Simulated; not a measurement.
# EuSi3Rh: easy axis and its convergence, part 2 of 2

Wanted: the anisotropy energy of EuSi3Rh on more than one mesh.

Plane-wave spin-polarised DFT; first run at PBEsol with U = 6 eV on Eu f; each input names its own settings.

So far: Set-up; The magnetic state; Anisotropy on a 4×8×8 mesh.

### 3. Anisotropy on a 4×8×8 mesh (continued)

Level of this step: PBEsol with U = 6 eV on Eu f; plane-wave spin-polarised DFT, collinear, default PAW files, magnetocrystalline anisotropy from one run's states.

Force theorem, second variation; meV a cell from the first direction. Anisotropy, by row:

| x | y | z | energy (meV) | energy tetrahedra (meV) | beyond first order (meV) | on atom Eu1 (meV) | on atom Eu2 (meV) | on atom Si3 (meV) | on atom Si4 (meV) | on atom Si5 (meV) |
| --- | --- | --- | --- | --- | --- | --- | --- | --- | --- | --- |
| 0 | 0 | 1 | 0 | 0 | 0.2001 | 0 | 0 | 0 | 0 | 0 |
| -0.7071 | 0.7071 | 0 | 0.7646 | 0.4577 | 0.203 | 0.3206 | 0.3206 | -0.01124 | -0.01124 | 0.001803 |
| -1 | 0 | 0 | 0.7946 | 0.4956 | 0.1992 | 0.3414 | 0.3414 | -0.01147 | -0.01147 | 0.001213 |
| -0.5 | 0.5 | 0.7071 | 0.3896 | 0.2273 | 0.2007 | 0.1669 | 0.1669 | -0.005613 | -0.005613 | 8.45e-4 |

Energies count from the first direction. A cell here is the cell of the run, with 10 atoms. «Beyond first order» is the run's estimate of what its approximation leaves out. The last columns give the parts found on single atoms (the first five of 10), which need not add up to the whole.

The directions spread over 0.795 meV a cell, the easiest of those tried, (0.00, 0.00, 1.00), lying 0° from the conventional c axis. The largest of the run's measures of uncertainty (scatter between sub-meshes where computed, gap between the sums, terms beyond first order) is 0.307 meV.

### 4. Anisotropy on a 8×16×16 mesh

Differences of this size are sensitive to the sampling, so the pass is repeated on another mesh.

input.yaml reads:

```yaml
crystal:
  lattice:
    - [-4.21082558, 4.21082558, 9.88495708]
    - [0.0, 0.0, 9.88495708]
    - [0.0, 4.21082558, 0.0]
  atoms:
    - { symbol: Eu, position: [0.0, 0.00259522, 0.0], spin: 6.8 }
    - { symbol: Eu, position: [0.5, 0.00259522, 0.0], spin: -6.8 }
    - { symbol: Si, position: [0.0, 0.41406473, 0.0] }
    - { symbol: Si, position: [0.5, 0.41406473, 0.0] }
    - { symbol: Si, position: [0.5, 0.76334815, 0.5] }
    - { symbol: Si, position: [0.0, 0.76334815, 0.5] }
    - { symbol: Si, position: [0.0, 0.26334815, 0.5] }
    - { symbol: Si, position: [0.5, 0.26334815, 0.5] }
    - { symbol: Rh, position: [0.0, 0.65464475, 0.0] }
    - { symbol: Rh, position: [0.5, 0.65464475, 0.0] }
magnetization:
  spin_polarized: true
kpoints:
  mp_grid: { grid: [6, 12, 12] }
hamiltonian:
  xc: pbesol
  hubbard: { sites: [{ species: Eu, l: f, u_eff: 6.0 }] }
scf:
  occupations: { method: fermi_dirac, width: 0.05 }
  lower_state_search: "off"
output:
  eigenstates:
    nscf_kmesh: { grid: [8, 16, 16] }
    top_band: c138
    magnetocrystalline_anisotropy: {}
checkpoint:
  read: ground.run
```

On the command line:

```
$ dft run input.yaml --threads 4 --pin off --max-ram 8192MiB --backend cpu --events-out ev --progress --plain --runs-dir out
```

Numbers of over 12 decimals in the logs are rounded to 6 here.

The log of the run:

```text
[...]
Crystal: 10 atoms, lattice volume = 175.271 Å³
Basis set: ecut = 420 eV, 3373 PW (Γ), FFT grids on a1−a2−a3, a2, a3
Bands: 64, of which v1, the nominal top of the filled ones, is band 46 counted from 1 (45 counted from 0)
Symmetry: 8 space group operations
[...]
k-points: 100 of 864 (time reversal used)
[...]
SCF iter   3: F=-33742.221958 eV  HF=-33742.221958 eV  |F-HF|=1.31e-9  |Δ(HF+E_count)|=   2.29e-9  Δρ=9.31e-7 (↑9.31e-7 ↓9.31e-7)  dr2=1.05e-9  dr2_m=9.70e-10  M=0.000 μB ∫|m|=14.269 μB  ethr=3.13e-12  ⟨swp⟩=1.4  Hψ=35651  notcnv=0
SCF 1 converged in 3 iterations: F = -33742.221958 eV  dr2 = 1.05e-9
[...]
Magnetocrystalline anisotropy: 0 of 205 k-points coupled
Magnetocrystalline anisotropy: 28 of 205 k-points coupled
[...]
Magnetocrystalline anisotropy: 205 of 205 k-points coupled
SCF converged after 3 iterations
Magnetization: 0.0000 μB (46.0000 up, 46.0000 down)
Absolute magnetization: 14.2701 μB (∫|ρ↑−ρ↓|, with the PAW one-centre terms)
[...]
Per-site moments (μB) at R_I (Å): [(6.833599, 1.280170), (-6.833599, 1.280170), (0.00503998, 0.980976), (-0.00503998, 0.980976), (0.00698363, 0.975052), (-0.00698361, 0.975052), (0.00698363, 0.975052), (-0.00698361, 0.975052), (-0.00266453, 0.975052), (0.00266448, 0.975052)]
Free energy (F): -33742.221958 eV
[...]
Internal energy: -33742.195534 eV  (E = F + TS)
E sigma→0 (E₀):  -33742.208746 eV
Entropy (-TS):   -0.026424 eV (-2.642 meV/atom)
Fermi energy:    12.619937 eV
[...]
--- Band table (eV; the first three rows and the last of 200) ---
  k-point 0 ↑: bands = [... 42 lower, 11.2807, 11.5397, 12.5596, 13.6828, 13.6828, 13.9033, 14.4471, 14.4471, ... 14 higher]
  k-point 1 ↑: bands = [... 42 lower, 11.5593, 11.7834, 12.8864, 12.9970, 13.3121, 14.1100, 14.1964, 14.3629, ... 14 higher]
  k-point 2 ↑: bands = [... 42 lower, 11.8626, 12.1307, 12.4704, 13.0350, 13.2312, 13.4597, 13.9780, 14.2681, ... 14 higher]
  k-point 99 ↓: bands = [... 42 lower, 11.1141, 11.1916, 11.1916, 11.2988, 11.3511, 14.6430, 14.9051, 16.6803, ... 14 higher]
Occupation matrices written to <dir>
```

The job ended after 11 min (4 threads of Intel Xeon Platinum 8175M at 2.50GHz (Skylake/Cascade Lake), shared host; peak memory 4.5 GiB).

This step gave:

* free energy: -33742.2220 eV
* symmetry operations: 8
* final state: antiferromagnetic
* electrons in the Hubbard shells: 6.927, 6.927 electrons
* kernel scale: 1.009
* Goldstone residual: 0.01143
* uniaxial constants K1, K2: 0.4573, -0.02235 meV
* K1, K2 by tetrahedra: 0.3822, 0.001819 meV

Force theorem, second variation; meV a cell from the first direction. Anisotropy, by row:

```csv
x,y,z,energy (meV),energy tetrahedra (meV),beyond first order (meV),spread (meV),spread tetrahedra (meV),on atom Eu1 (meV),on atom Eu2 (meV),on atom Si3 (meV),on atom Si4 (meV),on atom Si5 (meV)
0,0,1,0,0,0.2016,0,0,0,0,0,0,0
-0.7071,0.7071,0,0.4195,0.3626,0.2034,0.3192,0.5578,0.1643,0.1643,-0.01291,-0.01291,0.002296
-1,0,0,0.4503,0.4054,0.1997,0.324,0.5966,0.1865,0.1865,-0.0131,-0.0131,0.002169
-0.5,0.5,0.7071,0.2192,0.1862,0.2013,0.166,0.3327,0.08981,0.08981,-0.006449,-0.006449,0.001104
```

The directions spread over 0.450 meV a cell, the easiest of those tried, (0.00, 0.00, 1.00), lying 0° from the conventional c axis. The largest of the run's measures of uncertainty (scatter between sub-meshes where computed, gap between the sums, terms beyond first order) is 0.597 meV.

### 5. Convergence

| mesh | range of energies (meV a cell) | easiest, from c (°) | time |
| --- | --- | --- | --- |
| 4×8×8 | 0.795 | 0 | 4.1 min |
| 8×16×16 | 0.450 | 0 | 11 min |

### 6. Summary of results

| Item | Value |
| --- | --- |
| easiest direction tried | (0.00, 0.00, 1.00) |
| angle of the lowest from c | 0° |
| spread of the directions' energies | 0.450 meV a cell |

**Reading.** On the finest mesh the easiest of the directions tried lies 0° from the c axis, and turning to the hardest one tried costs 0.450 meV a cell of 10 atoms; the run's largest measure of uncertainty is 0.597 meV. Between the last two meshes the direction of the smeared sum stays and the size goes from 0.795 to 0.450 meV, so the size is not converged. Both sums on all meshes give this direction, though the scatter between sub-meshes is large.

Caveats: The anisotropy of a 4f magnet from one run is uncertain in size and perhaps in sign, even with a half-filled shell. The anisotropy from dipole–dipole forces, which matters for large moments, is not included. The cell is a computed entry of a database, at its computed volume; whether it is the phase that this substance takes at low temperature was not checked, so the results belong to this structure alone. The program's own search for lower states was off in the run that this rests on. The 4f shell is half filled, so it carries no orbital moment to first order.

[Logs and program files are shortened in this print: banners, set-up blocks, solver, clock and traceback lines can be left out without a mark of their own.]

[Logs are printed without paths, hosts, clocks, repeated set-up lines and the standing remarks that a program may print on its own settings, such as how far it seeks lower states.]

[Hosts, paths, dates, database ids (printed as entryN), source tags and the programs' standing remarks are cut or masked in the printed files.]

[Where a cell is said to come from a database of computed structures, the database is the Materials Project.]
